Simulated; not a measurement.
In doubt: masses and optical values from hybrid runs of this build are listed as unsure (in some of the runs), which bears on the screening that GW takes from such a start.

The crystal is AlBO3 (R-3c).

```xyz
10
Lattice="2.2319 1.2886 4.5817 -2.2319 1.2886 4.5817 0.0000 -2.5772 4.5817" Properties=species:S:1:pos:R:3 pbc="T T T"
Al    0.0000    0.0000    0.0000
Al    0.0000    0.0000    6.8725
B     0.0000    0.0000    3.4363
B     0.0000    0.0000   10.3088
O     0.8525    1.2886    8.0179
O    -1.5422    0.0940    8.0179
O     0.6897   -1.3826    8.0179
O    -0.8525   -1.2886    5.7271
O     1.5422   -0.0940    5.7271
O    -0.6897    1.3826    5.7271
```

The cell and positions come from the Crystallography Open Database and are kept as given unless a step says otherwise. PAW set soft_2, made with PBE.

Gaps computed with an electronic-structure code without a self-energy: HSE06 7.93 eV, r2SCAN 6.84 eV and PBE0 8.71 eV.

Q: What gap should G0W0 on HSE06 give (4×4×4 mesh, 329 empty bands, screening to 150 eV, default PAW files)?

About 9.37 eV: on its mesh the run moves the gap from 7.93 eV by +1.44 eV. Among the scalar-relativistic levels given, PBE0 is nearest (−0.66 eV). Bands and cutoff are finite, so the gap is not at the basis limit. The miss can reach some tenths of an eV and take either sign; the mesh is an error of its own.

Wall times in the study that this comes from, which may hold more runs than are used here (AlBO3, 10 atoms), all on 1 × NVIDIA H100 80GB HBM3 (shared by up to 3 runs) with 3 threads of AMD EPYC 7R13 (Zen 3), shared host:

| run | level | k-mesh | cutoff | empty bands | screening cutoff | frequencies | wall time |
| --- | --- | --- | --- | --- | --- | --- | --- |
| SCF and bands | HSE06 | 4×4×4 | 420 eV | – | – | – | 23 s |
| SCF and bands | r2SCAN | 6×6×6 | 500 eV | – | – | – | 7.4 s |
| G0W0 | HSE06 | 4×4×4 | 420 eV | 329 | 150 eV | contour deformation | 43 s |
| SCF and bands | PBE0 | 4×4×4 | 420 eV | – | – | – | 40 s |

[Paths, hosts, dates, memory and timing lines, banners, echoed tables and standing remarks are left out of the program output.]

[Logs are printed without paths, hosts, clocks, repeated set-up lines and the standing remarks that a program may print on its own settings, such as how far it seeks lower states.]

[Runs of the session that timed out or met a known fault of the program may be left out.]

[Cells called generated may have been cut or substituted from an entry of the Crystallography Open Database or the Materials Project.]

[Hosts, paths, dates, database ids (printed as entryN), source tags and the programs' standing remarks are cut or masked in the printed files.]
